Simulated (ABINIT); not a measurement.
# Beyond one shot: PbS (Galena), part 3 of 3

Aim: iterate the self-energy on PbS (Galena) and follow the gap from cycle to cycle.

ABINIT 10.8.3; PBE and many-body steps on it, plane waves. Known limits of the many-body steps: not at the basis limit; model gap, bands may invert with spin-orbit coupling; mesh may overstate the screening; no spin-orbit coupling; coarse k mesh.

So far. Step 11 (QSGW, cycle 3): Against the cycle before, the gap moves by +0.004 eV.

The database entry behind the starting cell differs from later determinations by our own check (about 0.1 % short), so it need not match the best structure at ambient conditions.

### Step 14. QSGW, cycle 4

This step: QSGW on PBE, plane waves, norm-conserving pseudopotentials.

Contents of run.abi:

```
acell 3*1.0 Angstrom
rprim 
  0.000000000000 2.965750000000 2.965750000000
  2.965750000000 -0.000000000000 2.965750000000
  2.965750000000 2.965750000000 0.000000000000
ntypat 2
znucl 82 16
natom 2
typat 1 2
xred 
  0.000000000000 0.000000000000 0.000000000000
  0.500000000000 0.500000000000 0.500000000000
pp_dirpath "pseudos"
pseudos "Pb.upf, S.upf"
ecut 32
ngkpt 4 4 4
nshiftk 1
shiftk 0 0 0
kptopt 1
chksymbreak 0
istwfk *1
occopt 1
irdwfk 1
optdriver 4
nband 98
gwcalctyp 28
ecutsigx 32
symsigma 0
nkptgw 8
kptgw 
  0.0000000000 0.0000000000 0.0000000000
  0.2500000000 0.0000000000 0.0000000000
  0.5000000000 0.0000000000 0.0000000000
  0.2500000000 0.2500000000 0.0000000000
  0.5000000000 0.2500000000 0.0000000000
  -0.2500000000 0.2500000000 0.0000000000
  0.5000000000 0.5000000000 0.0000000000
  -0.2500000000 0.5000000000 0.2500000000
bdgw 
  11 21
  11 21
  11 21
  11 21
  11 21
  11 21
  11 21
  11 21
ecuteps 5
irdscr 1
ppmodel 1
irdqps 1
rhoqpmix 0.3
indata_prefix "in"
outdata_prefix "out"
tmpdata_prefix "tmp"
```

Started as:

```console
> OMP_NUM_THREADS=1 mpirun -n 4 abinit run.abi > log
```

The log of the run:

```text
.Version 10.8.3 of ABINIT. v10.8.2 released Aug 2026.

 Symmetries : space group Fm -3 m (#225); Bravais cF (face-center cubic)
[... echo of the input left out ...]
== DATASET  1 ==================================================================
-   mpi_nproc: 4, omp_nthreads: 1 (-1 if OMP is not activated)

--- !DatasetInfo
iteration_state: {dtset: 1, }
dimensions: {natom: 2, nkpt: 8, mband: 98, nsppol: 1, nspinor: 1, nspden: 1, mpw: 3071, }
cutoff_energies: {ecut:  32.0, pawecutdg:  -1.0, }
[...]
.  kptgw no:  3; Maximum DeltaE = (   0.013   0.000) for band index:  3
[...]
.  kptgw no:  7; Maximum DeltaE = (   0.011  -0.000) for band index:  3
.  kptgw no:  8; Maximum DeltaE = (  -0.002  -0.000) for band index:  4

== END DATASET(S) ==============================================================
================================================================================

 -outvars: echo values of variables after computation  --------
           etotal      0.0000000000E+00
            nband          98
             nkpt           8
          spgroup         225
 [... the other variables as echoed above ...]

 Calculation completed.
```

It took 2.2 min on 4 MPI ranks of Arm Neoverse V1, shared host; peak memory 1.3 GiB; 8.7 min of CPU time.

Numbers from this step:

```
quasiparticle gap on the mesh                         : 0.6370 eV
gap of the density functional on the mesh             : 0.3621 eV
k of the valence top                                  : 0.5, 0, 0
k of the conduction bottom                            : 0.5, 0, 0
least direct quasiparticle gap on the computed points : 0.6370 eV
```

Against the cycle before, the gap moves by −0.016 eV.

### Step 15. Screening, 4×4×4 mesh, 98 bands, screening to 136.1 eV

This step: RPA screening on PBE, plane waves, norm-conserving pseudopotentials.

Contents of run.abi:

```
acell 3*1.0 Angstrom
rprim 
  0.000000000000 2.965750000000 2.965750000000
  2.965750000000 -0.000000000000 2.965750000000
  2.965750000000 2.965750000000 0.000000000000
ntypat 2
znucl 82 16
natom 2
typat 1 2
xred 
  0.000000000000 0.000000000000 0.000000000000
  0.500000000000 0.500000000000 0.500000000000
pp_dirpath "pseudos"
pseudos "Pb.upf, S.upf"
ecut 32
ngkpt 4 4 4
nshiftk 1
shiftk 0 0 0
kptopt 1
chksymbreak 0
istwfk *1
occopt 1
irdwfk 1
optdriver 3
nband 98
ecuteps 5
inclvkb 2
awtr 1
symchi 1
gwcalctyp 28
mbpt_sciss 0.602 eV
nqptdm 1
qptdm 
  0 0 0
indata_prefix "in"
outdata_prefix "out"
tmpdata_prefix "tmp"
```

The log of the run:

```text
.Version 10.8.3 of ABINIT. v10.8.2 released Aug 2026.

 Symmetries : space group Fm -3 m (#225); Bravais cF (face-center cubic)
[... echo of the input left out ...]
== DATASET  1 ==================================================================
-   mpi_nproc: 4, omp_nthreads: 1 (-1 if OMP is not activated)

--- !DatasetInfo
iteration_state: {dtset: 1, }
dimensions: {natom: 2, nkpt: 8, mband: 98, nsppol: 1, nspinor: 1, nspden: 1, mpw: 3071, }
cutoff_energies: {ecut:  32.0, pawecutdg:  -1.0, }
[...]
[... chi0 elements left out ...]
 For q-point:  0.000010 0.000020 0.000030
  dielectric constant =  35.8174
  dielectric constant without local fields =  37.9811

  Average fulfillment of the sum rule on Im[epsilon] for q-point    1 :     70.18  [%]
[... wings left out ...]
== END DATASET(S) ==============================================================
================================================================================

 -outvars: echo values of variables after computation  --------
           etotal      0.0000000000E+00
            nband          98
             nkpt           8
          spgroup         225
 [... the other variables as echoed above ...]

 Calculation completed.
```

It took 6.3 s on 4 MPI ranks; peak memory 0.74 GiB.

This step gave:

```yaml
eps_infinity_with_local_fields_on_this_mesh_along_the_program_s_q_direction: 35.82
the_same_without_local_fields: 37.98
plasma_frequency: 27.20 eV
plane_waves_in_the_screening_matrix: 169
```

This screening uses the functional's bands under a rigid shift, the mean opening of the cycle before.

### Step 16. Screening, 4×4×4 mesh, 98 bands, screening to 136.1 eV

This step: RPA screening on PBE from quasiparticle energies and orbitals, plane waves, norm-conserving pseudopotentials.

Changes to run.abi since step 15:

```diff
@@ -29,7 +29,13 @@
 symchi 1
+irdqps 1
 gwcalctyp 28
-mbpt_sciss 0.602 eV
-nqptdm 1
+nqptdm 7
 qptdm 
-  0 0 0
+  0.2500000000 0.0000000000 0.0000000000
+  0.5000000000 0.0000000000 0.0000000000
+  0.2500000000 0.2500000000 0.0000000000
+  0.5000000000 0.2500000000 0.0000000000
+  -0.2500000000 0.2500000000 0.0000000000
+  0.5000000000 0.5000000000 0.0000000000
+  -0.2500000000 0.5000000000 0.2500000000
 indata_prefix "in"
```

Contents of mrgscr.stdin:

```
2
merged
q0_SCR
out_SCR
1
```

Started as:

```console
> OMP_NUM_THREADS=1 mpirun -n 4 abinit run.abi > log; mrgscr < mrgscr.stdin
```

The log of the run:

```text
.Version 10.8.3 of ABINIT. v10.8.2 released Aug 2026.

 Symmetries : space group Fm -3 m (#225); Bravais cF (face-center cubic)
[... echo of the input left out ...]
== DATASET  1 ==================================================================
-   mpi_nproc: 4, omp_nthreads: 1 (-1 if OMP is not activated)

--- !DatasetInfo
iteration_state: {dtset: 1, }
dimensions: {natom: 2, nkpt: 8, mband: 98, nsppol: 1, nspinor: 1, nspden: 1, mpw: 3071, }
cutoff_energies: {ecut:  32.0, pawecutdg:  -1.0, }
[...]
q-point number  1        q = ( 0.250000, 0.000000, 0.000000) [r.l.u.]
--------------------------------------------------------------------------------
[... chi0 elements left out ...]
  Average fulfillment of the sum rule on Im[epsilon] for q-point    2 :     86.14  [%]

--------------------------------------------------------------------------------
  q-point number  2        q = ( 0.500000, 0.000000, 0.000000) [r.l.u.]
--------------------------------------------------------------------------------
[... chi0 elements left out ...]
  Average fulfillment of the sum rule on Im[epsilon] for q-point    3 :     79.38  [%]

 [... 5 further q-points ...]
```

It took 20 s on 4 MPI ranks; peak memory 0.69 GiB; 82 s of CPU time.

This step gave:

```yaml
plasma_frequency: 27.20 eV
plane_waves_in_the_screening_matrix: 169
```

This screening reads the quasiparticle levels of the cycle before.

### Step 17. QSGW, cycle 5

This step: QSGW on PBE, plane waves, norm-conserving pseudopotentials.

Changes to run.abi since step 16:

```diff
@@ -23,12 +23,10 @@
 irdwfk 1
-optdriver 3
+optdriver 4
 nband 98
-ecuteps 5
-inclvkb 2
-awtr 1
-symchi 1
-irdqps 1
 gwcalctyp 28
-nqptdm 7
-qptdm 
+ecutsigx 32
+symsigma 0
+nkptgw 8
+kptgw 
+  0.0000000000 0.0000000000 0.0000000000
   0.2500000000 0.0000000000 0.0000000000
@@ -40,2 +38,16 @@
   -0.2500000000 0.5000000000 0.2500000000
+bdgw 
+  11 21
+  11 21
+  11 21
+  11 21
+  11 21
+  11 21
+  11 21
+  11 21
+ecuteps 5
+irdscr 1
+ppmodel 1
+irdqps 1
+rhoqpmix 0.3
 indata_prefix "in"
```

Started as:

```console
> OMP_NUM_THREADS=1 mpirun -n 4 abinit run.abi > log
```

The log of the run:

```text
.Version 10.8.3 of ABINIT. v10.8.2 released Aug 2026.

 Symmetries : space group Fm -3 m (#225); Bravais cF (face-center cubic)
[... echo of the input left out ...]
== DATASET  1 ==================================================================
-   mpi_nproc: 4, omp_nthreads: 1 (-1 if OMP is not activated)

--- !DatasetInfo
iteration_state: {dtset: 1, }
dimensions: {natom: 2, nkpt: 8, mband: 98, nsppol: 1, nspinor: 1, nspden: 1, mpw: 3071, }
cutoff_energies: {ecut:  32.0, pawecutdg:  -1.0, }
[...]
.  kptgw no:  6; Maximum DeltaE = (   0.005   0.000) for band index:  3
.  kptgw no:  7; Maximum DeltaE = (  -0.005   0.000) for band index:  4
.  kptgw no:  8; Maximum DeltaE = (  -0.005   0.000) for band index:  4

== END DATASET(S) ==============================================================
================================================================================

 -outvars: echo values of variables after computation  --------
           etotal      0.0000000000E+00
            nband          98
             nkpt           8
          spgroup         225
 [... the other variables as echoed above ...]

 Calculation completed.
```

Run time: 2.1 min. Hardware: 4 MPI ranks; peak memory 1.3 GiB.

Numbers from this step:

- quasiparticle gap on the mesh: 0.6240 eV
- gap of the density functional on the mesh: 0.3621 eV
- k of the valence top: 0.5, 0, 0
- k of the conduction bottom: 0.5, 0, 0
- least direct quasiparticle gap on the computed points: 0.6240 eV

Against the cycle before, the gap moves by −0.013 eV.

### Step 18. Side by side

Times are wall times on 4 MPI ranks of Arm Neoverse V1, shared host, good to a factor of about two. A run's time includes the screening step that it read.

```csv
run,mesh,bands,screening cutoff (eV),DFT gap (eV),gap on the mesh (eV),direct (eV),ε∞ used,time
G0W0,4×4×4,98,136.1,0.362,0.521,0.521,71.19,34 s
"QSGW, cycle 1",4×4×4,98,136.1,0.362,0.555,0.555,71.19,2.6 min
"QSGW, cycle 2",4×4×4,98,136.1,0.362,0.649,0.649,37.30,2.6 min
"QSGW, cycle 3",4×4×4,98,136.1,0.362,0.653,0.653,35.44,2.7 min
"QSGW, cycle 4",4×4×4,98,136.1,0.362,0.637,0.637,35.40,2.6 min
"QSGW, cycle 5",4×4×4,98,136.1,0.362,0.624,0.624,35.82,2.5 min
```

### Step 19. Outcome

```
G0W0          : 0.521 eV
QSGW, cycle 1 : 0.555 eV
QSGW, cycle 2 : 0.649 eV
QSGW, cycle 3 : 0.653 eV
QSGW, cycle 4 : 0.637 eV
QSGW, cycle 5 : 0.624 eV
known limits  : not at the basis limit; model gap, bands may invert with spin-orbit coupling; mesh may overstate the screening; no spin-orbit coupling; coarse k mesh
```

In words: Only the bands that the input lists are updated; the others, empty or deep, keep the functional's energies or take a rigid shift. QSGW ends at 0.62 eV, +0.10 eV from G0W0, after 5 cycles that took 13 min beside the first screening; the last moved the gap by 0.013 eV. Bands and cutoff are finite, so the gap is not at the basis limit. The miss can reach some tenths of an eV and take either sign; the mesh is an error of its own. The 4×4×4 mesh is coarse for this cell, which bears on the long-range parts of exchange and screening. Where an edge is built on 6p states of lead, bismuth or thallium, scalar-relativistic gaps usually stand too wide, by a few tenths to over one eV. With atoms this heavy and so narrow a gap, spin-orbit coupling can invert the bands. These scalar-relativistic gaps are then model values, not to be set against experiment, and a spin-orbit change taken from DFT can't simply be added. The RPA ε∞ on this mesh reaches over 25; with a narrow direct gap a coarse mesh can overstate it, and the correction is then too small. In the updated screening the q = 0 part is built from Kohn-Sham bands under a rigid shift, the other q from the quasiparticle levels.

[Paths, hosts, dates, memory and timing lines, banners, echoed tables and standing remarks are left out of the program output.]

[Logs are printed without paths, hosts, clocks, repeated set-up lines and the standing remarks that a program may print on its own settings, such as how far it seeks lower states.]

[Runs of the session that timed out or met a known fault of the program may be left out.]

[Hosts, paths, dates, database ids (printed as entryN), source tags and the programs' standing remarks are cut or masked in the printed files.]

[G0W0 gaps are taken among the corrected bands and points alone; a level outside them can change the order at an edge.]

[Where the unnamed code stands beside ABINIT at settings called matched, ABINIT's density can come from a denser mesh and the files from another edition; pairs whose starting gaps differed by over 0.03 eV were left out, so agreement reads better than it is.]
